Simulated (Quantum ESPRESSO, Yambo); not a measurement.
## A GW run on SnTe (Fm-3m) in Yambo, with inputs changed

What do changed inputs do to GW on SnTe (Fm-3m)?

Main program and level: Yambo 5.3.0; PBE and many-body steps on it, plane waves.

The database entry behind the starting cell differs from later determinations by our own check (about 0.3 % short), so it need not match the best structure at ambient conditions.

## 1. Starting point

Symmetry: Fm-3m, No. 225, cubic system. Conventional cell: a = 6.302 Å, b = 6.302 Å, c = 6.302 Å, α = 90.00°, β = 90.00°, γ = 90.00°. Nearest to Sn lie 6 Te at 3.15 Å. Nearest to Te lie 6 Sn at 3.15 Å. Farther neighbours and most contacts between anions are not listed.

As a file:

```xyz
2
Lattice="0.0000 3.1508 3.1508 3.1508 0.0000 3.1508 3.1508 3.1508 0.0000" Properties=species:S:1:pos:R:3 pbc="T T T"
Sn    0.0000    0.0000    0.0000
Te    3.1508    3.1508    3.1508
```

The cell and positions come from the Crystallography Open Database and are kept as given unless a step says otherwise. Spin-orbit coupling is left out unless a step names it.

## 2. Base

This step: Yambo 5.3.0; G0W0 on PBE, plane waves, norm-conserving pseudopotentials.

G0W0 replaces the xc potential by the self-energy, built once from these orbitals. Only a window of levels is corrected, while the sums run over the empty bands that the input names.

File gw1.in:

```
HF_and_locXC
gw0
dyson
ppa
em1d
rim_cut
RandQpts= 1000000
RandGvec= 1 RL
EXXRLvcs= 88 Ry
VXCRLvcs= 352 Ry
Chimod= "HARTREE"
% BndsRnXp
 1 | 175 |
%
NGsBlkXp= 13 Ry
% LongDrXp
 1 | 1 | 1 |
%
% GbndRnge
 1 | 175 |
%
DysSolver= "n"
ExtendOut
PPAPntXp= 27.21138 eV
% QPkrange
 3 | 3 | 22 | 25 |
 1 | 1 | 22 | 25 |
%
```

Started as:

```sh
$ OMP_NUM_THREADS=1 mpirun -n 4 yambo -F gw1.in -J gw1 -C gw1 > gw1.log
```

The program printed:

```text
 Yambo, version 5.3.0

 [02] CORE Variables Setup
 =========================

  [... cell, symmetries and grids as in the set-up ...]

  [02.05] Energies & Occupations
  ==============================

  [X] === General ===
  [X] Electronic Temperature                        :  0.000000  0.000000 [eV K]
  [X] Bosonic    Temperature                        :  0.000000  0.000000 [eV K]
  [X] Finite Temperature mode                       : no
  [X] El. density                                   :  0.73527E+24 [cm-3]
  [X] Fermi Level                                   :  11.48335 [eV]

  [X] === Gaps and Widths ===
  [X] Conduction Band Min                           :  0.093469 [eV]
  [X] Valence Band Max                              :  0.000000 [eV]
  [X] Filled Bands                                  :  23
  [X] Empty Bands                                   :   24  175
  [X] Direct Gap                                    :  0.093469 [eV]
  [X] Direct Gap localized at k                     :  3
  [X] Indirect Gap                                  :  0.093469 [eV]
  [X] Indirect Gap between kpts                     :  3  3
  [X] Last valence band width                       :  3.754438 [eV]
  [X] 1st conduction band width                     :  3.246796 [eV]

 [03] Transferred momenta grid and indexing
 ==========================================

 IBZ Q-points                                      :   8
 BZ  Q-points                                      :   64

 K/Q-points units:
 rlu = crystal or reduced units; cc = cartesian coordinates; iku = interal k-units

 Q [1]          [rlu]:  0.000000  0.000000  0.000000
 Q [2]          [rlu]:  0.78548E-18  0.78548E-18  0.25000
 Q [3]          [rlu]: -0.15710E-17 -0.15710E-17 -0.50000
 Q [4]          [rlu]:  0.24960E-17  0.25000      0.25000
 Q [5]          [rlu]:  0.87758E-16  0.25000      0.50000
 Q [6]          [rlu]: -0.15710E-17  0.25000     -0.25000
 Q [7]          [rlu]: -0.49919E-17 -0.50000     -0.50000
 Q [8]          [rlu]:  0.250000 -0.500000 -0.250000

 [04] Coloumb potential Random Integration (RIM)
 ===============================================

  [04.01] RIM initialization
  ==========================

  * Diagonal components only detected *

  8 x (sBL volume)        :  0.073441 [a.u.]
  sBZ random points       :  1000000
  Points outside the sBZ  :   7987327
  RL volume               :  0.587530 [a.u.]
  Integrated volume       :  0.588462 [a.u.]

  [04.02] RIM integrals
  =====================

  Gamma point sphere radius             :  0.075962 [a.u.]
  Points outside the sphere             :   799513
  [Int_sBZ(q=0) 1/q^2]*(Vol_sBZ)^(-1/3) =:  7.764325
                                 should be <:  7.795600

  Summary of Coulomb integrals for non-metallic bands |Q|[au] RIM/Bare

  Q [1] 0.100000E-4 0.995988 * Q [2] 0.228467 1.065884
  Q [4] 0.263811 1.064776 * Q [6] 0.373085 1.027759
  Q [5] 0.437481 1.020378 * Q [3] 0.456934 1.018308
  Q [7] 0.527622 1.014848 * Q [8] 0.589900 1.011804

 [05] Dipoles
 ============

  [05.01] Setup: observables and procedures
  =========================================

 [06] Dynamic Dielectric Matrix (PPA)
 ====================================

 [WR./gw1//ndb.pp]---------------------------------------------------------------
  Brillouin Zone Q/K grids (IBZ/BZ)                :    8   64    8   64
  RL vectors                                       :   7119 [WF]
  Coulomb cutoff potential                         : none
  Electronic Temperature                           :  0.000000 [K]
  Bosonic    Temperature                           :  0.000000 [K]
  PPA    diel. fun.  energies                      : Perdew, Burke & Ernzerhof(X)+Perdew, Burke & Ernzerhof(C)
  wavefunctions                                    : Perdew, Burke & Ernzerhof(X)+Perdew, Burke & Ernzerhof(C)
  Global Gauge                                     : length
  X matrix size                                    :   339
  X band range                                     :    1  175
  X e/h energy range                               : -1.000000 -1.000000 [eV]
  X Time ordering                                  : R
  X Hxc Kernel                                     : HARTREE
  X Drude frequency                                :  0.000000  0.000000
  X poles                                          :  100.0000 [o/o]
  RL vectors in the sum                            :   7119
  [r,Vnl] included                                 : yes
  Field direction                                  :  0.577350E-5  0.577350E-5  0.577350E-5
  BZ energy Double Grid                            : no
  BZ energy DbGd points                            : 0
  BZ Q point size factor                           : -1.000000
  X Optical Averaged directions                    : none

 [07] Local Exchange-Correlation + Non-Local Fock
 ================================================

 [VXC] Plane waves :   47183
 [EXS] Plane waves :   5985

 QP @ state[ 1 ] K range:  1  1
 QP @ state[ 1 ] b range:  22  25
 QP @ state[ 2 ] K range:  3  3
 QP @ state[ 2 ] b range:  22  25

 [xc] Functional : Perdew, Burke & Ernzerhof(X)+Perdew, Burke & Ernzerhof(C)
 [xc] LIBXC used to calculate xc functional
  PP Number of Atomic Species                      :  2
  NLCC RL compoments                               :   47183
  PP Number of Atomic Species                      :  2
  NLCC RL compoments                               :   47183

 [xc] E_xc :  -38.22813 [Ha]
      E_xc :  -76.45627 [Ry]

  Local XC kind (lXC) : Perdew, Burke & Ernzerhof(X)+Perdew, Burke & Ernzerhof(C)
  Non-Local XC kind (nlXC) : Hartree-Fock

  Corrections @ K [1] :  [eV]
 <22|nlXC|22> = -14.29183 -0.98613E-18 <22|lXC|22> = -12.44775 -0.94404E-16
 <23|nlXC|23> = -14.29181 -0.10723E-16 <23|lXC|23> = -12.44775 -0.68601E-20
 <24|nlXC|24> = -7.135992 -0.41114E-17 <24|lXC|24> = -11.81318  0.56646E-15
 <25|nlXC|25> = -7.136610 -0.51642E-18 <25|lXC|25> = -11.81318  0.13819E-19

  Corrections @ K [3] :  [eV]
 <22|nlXC|22> = -14.32854  0.16145E-16 <22|lXC|22> = -12.65401  0.47204E-16
 <23|nlXC|23> = -9.801041 -0.40588E-17 <23|lXC|23> = -10.69261 -0.14161E-15
 <24|nlXC|24> = -10.79424  0.15876E-17 <24|lXC|24> = -13.05654  0.76731E-16
 <25|nlXC|25> = -7.843556 -0.16782E-17 <25|lXC|25> = -10.89102  0.23603E-15

 [08] Dyson equation: Newton solver
 ==================================

  [08.01] G0W0 (W PPA)
  ====================

  [  GW  ] Bands range     :    1  175
  [GW/PPA] G damping       :  0.100000 [eV]

  QP @ state[ 1 ] K range:  1  1
  QP @ state[ 1 ] b range:  22  25
  QP @ state[ 2 ] K range:  3  3
  QP @ state[ 2 ] b range:  22  25

   Sc/G bands                                       :    1  175
   Sc/G damping                                     :  0.100000 ev
   Sc bands terminator                              : no
   Sx RL components                                 :   5985

   QP @ state[ 1 ] K range                          :  1  1
   QP @ state[ 1 ] b range                          :  22  25
   QP @ state[ 2 ] K range                          :  3  3
   QP @ state[ 2 ] b range                          :  22  25
   GF energies kind                                 : Perdew, Burke & Ernzerhof(X)+Perdew, Burke & Ernzerhof(C)
   GF WF`s kind                                     : Perdew, Burke & Ernzerhof(X)+Perdew, Burke & Ernzerhof(C)
   Xs energies kind                                 : Perdew, Burke & Ernzerhof(X)+Perdew, Burke & Ernzerhof(C)
   Xs WF`s kind                                     : Perdew, Burke & Ernzerhof(X)+Perdew, Burke & Ernzerhof(C)

 [11] Game Over & Game summary
```

Wall time 6.1 min (4 MPI ranks of Arm Neoverse V1, shared host); peak memory 2.2 GiB; 24 min of CPU time.

Numbers from this step:

- G0W0 gap on the points computed: 0.1508 eV
- starting gap on the mesh: 0.09347 eV
- k of the valence top: 0, 0, -0.5
- k of the conduction bottom: 0, 0, -0.5
- least direct G0W0 gap on the computed points: 0.1508 eV
- Z at the valence top: 0.7915
- Z at the conduction bottom: 0.7856

The gap on the mesh goes from 0.09 eV to 0.15 eV, a correction of +0.06 eV.

## 3. Field direction

gw3.in, as its differences from gw1.in of step 2:

```diff
@@ -16,3 +16,3 @@
 % LongDrXp
- 1 | 1 | 1 |
+ 0 | 0 | 1 |
 %
```

Started as:

```sh
$ OMP_NUM_THREADS=1 mpirun -n 4 yambo -F gw3.in -J gw3 -C gw3 > gw3.log
```

The program printed:

```text
 Yambo, version 5.3.0

 [02] CORE Variables Setup
 =========================

  [... cell, symmetries and grids as in the set-up ...]

  [02.05] Energies & Occupations
  ==============================

  [X] === General ===
  [X] Electronic Temperature                        :  0.000000  0.000000 [eV K]
  [X] Bosonic    Temperature                        :  0.000000  0.000000 [eV K]
  [X] Finite Temperature mode                       : no
  [X] El. density                                   :  0.73527E+24 [cm-3]
  [X] Fermi Level                                   :  11.48335 [eV]

  [X] === Gaps and Widths ===
  [X] Conduction Band Min                           :  0.093469 [eV]
  [X] Valence Band Max                              :  0.000000 [eV]
  [X] Filled Bands                                  :  23
  [X] Empty Bands                                   :   24  175
  [X] Direct Gap                                    :  0.093469 [eV]
  [X] Direct Gap localized at k                     :  3
  [X] Indirect Gap                                  :  0.093469 [eV]
  [X] Indirect Gap between kpts                     :  3  3
  [X] Last valence band width                       :  3.754438 [eV]
  [X] 1st conduction band width                     :  3.246796 [eV]

 [03] Transferred momenta grid and indexing
 ==========================================

 IBZ Q-points                                      :   8
 BZ  Q-points                                      :   64

 K/Q-points units:
 rlu = crystal or reduced units; cc = cartesian coordinates; iku = interal k-units

 Q [1]          [rlu]:  0.000000  0.000000  0.000000
 Q [2]          [rlu]:  0.78548E-18  0.78548E-18  0.25000
 Q [3]          [rlu]: -0.15710E-17 -0.15710E-17 -0.50000
[...]
NLCC RL compoments                               :   47183
  PP Number of Atomic Species                      :  2
  NLCC RL compoments                               :   47183

 [xc] E_xc :  -38.22813 [Ha]
      E_xc :  -76.45627 [Ry]

  Local XC kind (lXC) : Perdew, Burke & Ernzerhof(X)+Perdew, Burke & Ernzerhof(C)
  Non-Local XC kind (nlXC) : Hartree-Fock

  Corrections @ K [1] :  [eV]
 <22|nlXC|22> = -14.29183 -0.98613E-18 <22|lXC|22> = -12.44775 -0.94404E-16
 <23|nlXC|23> = -14.29181 -0.10723E-16 <23|lXC|23> = -12.44775 -0.68601E-20
 <24|nlXC|24> = -7.135992 -0.41114E-17 <24|lXC|24> = -11.81318  0.56646E-15
[...]
Corrections @ K [3] :  [eV]
[...]
<24|nlXC|24> = -10.79424  0.15876E-17 <24|lXC|24> = -13.05654  0.76731E-16
 <25|nlXC|25> = -7.843556 -0.16782E-17 <25|lXC|25> = -10.89102  0.23603E-15

 [08] Dyson equation: Newton solver
 ==================================

  [08.01] G0W0 (W PPA)
  ====================

  [  GW  ] Bands range     :    1  175
  [GW/PPA] G damping       :  0.100000 [eV]

  QP @ state[ 1 ] K range:  1  1
  QP @ state[ 1 ] b range:  22  25
  QP @ state[ 2 ] K range:  3  3
  QP @ state[ 2 ] b range:  22  25

   Sc/G bands                                       :    1  175
   Sc/G damping                                     :  0.100000 ev
   Sc bands terminator                              : no
   Sx RL components                                 :   5985

   QP @ state[ 1 ] K range                          :  1  1
   QP @ state[ 1 ] b range                          :  22  25
   QP @ state[ 2 ] K range                          :  3  3
   QP @ state[ 2 ] b range                          :  22  25
   GF energies kind                                 : Perdew, Burke & Ernzerhof(X)+Perdew, Burke & Ernzerhof(C)
   GF WF`s kind                                     : Perdew, Burke & Ernzerhof(X)+Perdew, Burke & Ernzerhof(C)
   Xs energies kind                                 : Perdew, Burke & Ernzerhof(X)+Perdew, Burke & Ernzerhof(C)
   Xs WF`s kind                                     : Perdew, Burke & Ernzerhof(X)+Perdew, Burke & Ernzerhof(C)

 [11] Game Over & Game summary
```

Elapsed: 6.2 min, on 4 MPI ranks; peak memory 2.2 GiB; 25 min of CPU time.

Numbers from this step:

- G0W0 gap on the points computed: 0.1505 eV
- starting gap on the mesh: 0.09347 eV
- k of the valence top: 0, 0, -0.5
- k of the conduction bottom: 0, 0, -0.5
- least direct G0W0 gap on the computed points: 0.1505 eV
- Z at the valence top: 0.7915
- Z at the conduction bottom: 0.7856

Against G0W0 in Yambo (4×4×4 mesh, 175 bands, screening to 176.9 eV, Godby-Needs plasmon pole), the gap moves by −0.0003 eV.

## 4. Pole fitted at another frequency

gw4.in, as its differences from gw3.in of step 3:

```diff
@@ -16,3 +16,3 @@
 % LongDrXp
- 0 | 0 | 1 |
+ 1 | 1 | 1 |
 %
@@ -23,3 +23,3 @@
 ExtendOut
-PPAPntXp= 27.21138 eV
+PPAPntXp= 50 eV
 % QPkrange
```

Started as:

```sh
$ OMP_NUM_THREADS=1 mpirun -n 4 yambo -F gw4.in -J gw4 -C gw4 > gw4.log
```

The program printed:

```text
 Yambo, version 5.3.0

 [02] CORE Variables Setup
 =========================

  [... cell, symmetries and grids as in the set-up ...]

  [02.05] Energies & Occupations
  ==============================

  [X] === General ===
  [X] Electronic Temperature                        :  0.000000  0.000000 [eV K]
  [X] Bosonic    Temperature                        :  0.000000  0.000000 [eV K]
  [X] Finite Temperature mode                       : no
  [X] El. density                                   :  0.73527E+24 [cm-3]
[...]
QP @ state[ 1 ] b range                          :  22  25
   QP @ state[ 2 ] K range                          :  3  3
   QP @ state[ 2 ] b range                          :  22  25
   GF energies kind                                 : Perdew, Burke & Ernzerhof(X)+Perdew, Burke & Ernzerhof(C)
   GF WF`s kind                                     : Perdew, Burke & Ernzerhof(X)+Perdew, Burke & Ernzerhof(C)
   Xs energies kind                                 : Perdew, Burke & Ernzerhof(X)+Perdew, Burke & Ernzerhof(C)
   Xs WF`s kind                                     : Perdew, Burke & Ernzerhof(X)+Perdew, Burke & Ernzerhof(C)

 [11] Game Over & Game summary
```

Wall time 6.1 min (4 MPI ranks); peak memory 2.2 GiB.

This step gave:

- G0W0 gap on the points computed: 0.1538 eV
- starting gap on the mesh: 0.09347 eV
- k of the valence top: 0, 0, -0.5
- k of the conduction bottom: 0, 0, -0.5
- least direct G0W0 gap on the computed points: 0.1538 eV

Against G0W0 in Yambo (4×4×4 mesh, 175 bands, screening to 176.9 eV, Godby-Needs plasmon pole), the gap moves by +0.003 eV.

## 5. Fewer bands in the self-energy

gw5.in, as its differences from gw4.in of step 4:

```diff
@@ -19,3 +19,3 @@
 % GbndRnge
- 1 | 175 |
+ 1 | 27 |
 %
@@ -23,3 +23,3 @@
 ExtendOut
-PPAPntXp= 50 eV
+PPAPntXp= 27.21138 eV
 % QPkrange
```

Started as:

```sh
$ OMP_NUM_THREADS=1 mpirun -n 4 yambo -F gw5.in -J gw5,gw1_W -C gw5 > gw5.log
```

The program printed:

```text
 Yambo, version 5.3.0

 [02] CORE Variables Setup
 =========================

  [... cell, symmetries and grids as in the set-up ...]

  [02.05] Energies & Occupations
  ==============================

  [X] === General ===
  [X] Electronic Temperature                        :  0.000000  0.000000 [eV K]
  [X] Bosonic    Temperature                        :  0.000000  0.000000 [eV K]
  [X] Finite Temperature mode                       : no
  [X] El. density                                   :  0.73527E+24 [cm-3]
  [X] Fermi Level                                   :  11.48335 [eV]

  [X] === Gaps and Widths ===
  [X] Conduction Band Min                           :  0.093469 [eV]
  [X] Valence Band Max                              :  0.000000 [eV]
  [X] Filled Bands                                  :  23
  [X] Empty Bands                                   :   24  175
  [X] Direct Gap                                    :  0.093469 [eV]
  [X] Direct Gap localized at k                     :  3
  [X] Indirect Gap                                  :  0.093469 [eV]
  [X] Indirect Gap between kpts                     :  3  3
  [X] Last valence band width                       :  3.754438 [eV]
  [X] 1st conduction band width                     :  3.246796 [eV]

 [03] Transferred momenta grid and indexing
 ==========================================

 IBZ Q-points                                      :   8
 BZ  Q-points                                      :   64

 K/Q-points units:
 rlu = crystal or reduced units; cc = cartesian coordinates; iku = interal k-units

 Q [1]          [rlu]:  0.000000  0.000000  0.000000
 Q [2]          [rlu]:  0.78548E-18  0.78548E-18  0.25000
 Q [3]          [rlu]: -0.15710E-17 -0.15710E-17 -0.50000
[...]
Q [7]          [rlu]: -0.49919E-17 -0.50000     -0.50000
 Q [8]          [rlu]:  0.250000 -0.500000 -0.250000

 [04] Coloumb potential Random Integration (RIM)
 ===============================================

 Summary of Coulomb integrals for non-metallic bands |Q|[au] RIM/Bare

 Q [1] 0.100000E-4 0.995988 * Q [2] 0.228467 1.065884
 Q [4] 0.263811 1.064776 * Q [6] 0.373085 1.027759
 Q [5] 0.437481 1.020378 * Q [3] 0.456934 1.018308
 Q [7] 0.527622 1.014848 * Q [8] 0.589900 1.011804

 [05] Dipoles
 ============

  [05.01] Setup: observables and procedures
  =========================================

 [06] Dynamic Dielectric Matrix (PPA)
 ====================================

   Sc/G bands                                       :   1  27
   Sc/G damping                                     :  0.100000 ev
   Sc bands terminator                              : no
   Sx RL components                                 :   5985

   QP @ state[ 1 ] K range                          :  1  1
   QP @ state[ 1 ] b range                          :  22  25
   QP @ state[ 2 ] K range                          :  3  3
   QP @ state[ 2 ] b range                          :  22  25
   GF energies kind                                 : Perdew, Burke & Ernzerhof(X)+Perdew, Burke & Ernzerhof(C)
   GF WF`s kind                                     : Perdew, Burke & Ernzerhof(X)+Perdew, Burke & Ernzerhof(C)
   Xs energies kind                                 : Perdew, Burke & Ernzerhof(X)+Perdew, Burke & Ernzerhof(C)
   Xs WF`s kind                                     : Perdew, Burke & Ernzerhof(X)+Perdew, Burke & Ernzerhof(C)

 [11] Game Over & Game summary
```

It took 30 s on 4 MPI ranks; peak memory 2.2 GiB; 2 min of CPU time.

Numbers from this step:

```
G0W0 gap on the points computed              : 0.4169 eV
starting gap on the mesh                     : 0.09347 eV
k of the valence top                         : 0, 0, -0.5
k of the conduction bottom                   : 0, 0, -0.5
least direct G0W0 gap on the computed points : 0.4169 eV
Z at the valence top                         : 0.8207
Z at the conduction bottom                   : 0.8170
```

(Continued in part 2 of 2.)

[Paths, hosts, dates, memory and timing lines, banners, echoed tables and standing remarks are left out of the program output.]

[Logs are printed without paths, hosts, clocks, repeated set-up lines and the standing remarks that a program may print on its own settings, such as how far it seeks lower states.]

[Runs of the session that timed out or met a known fault of the program may be left out.]

[Hosts, paths, dates, database ids (printed as entryN), source tags and the programs' standing remarks are cut or masked in the printed files.]

[This study's Quantum ESPRESSO runs used version 7.5.]
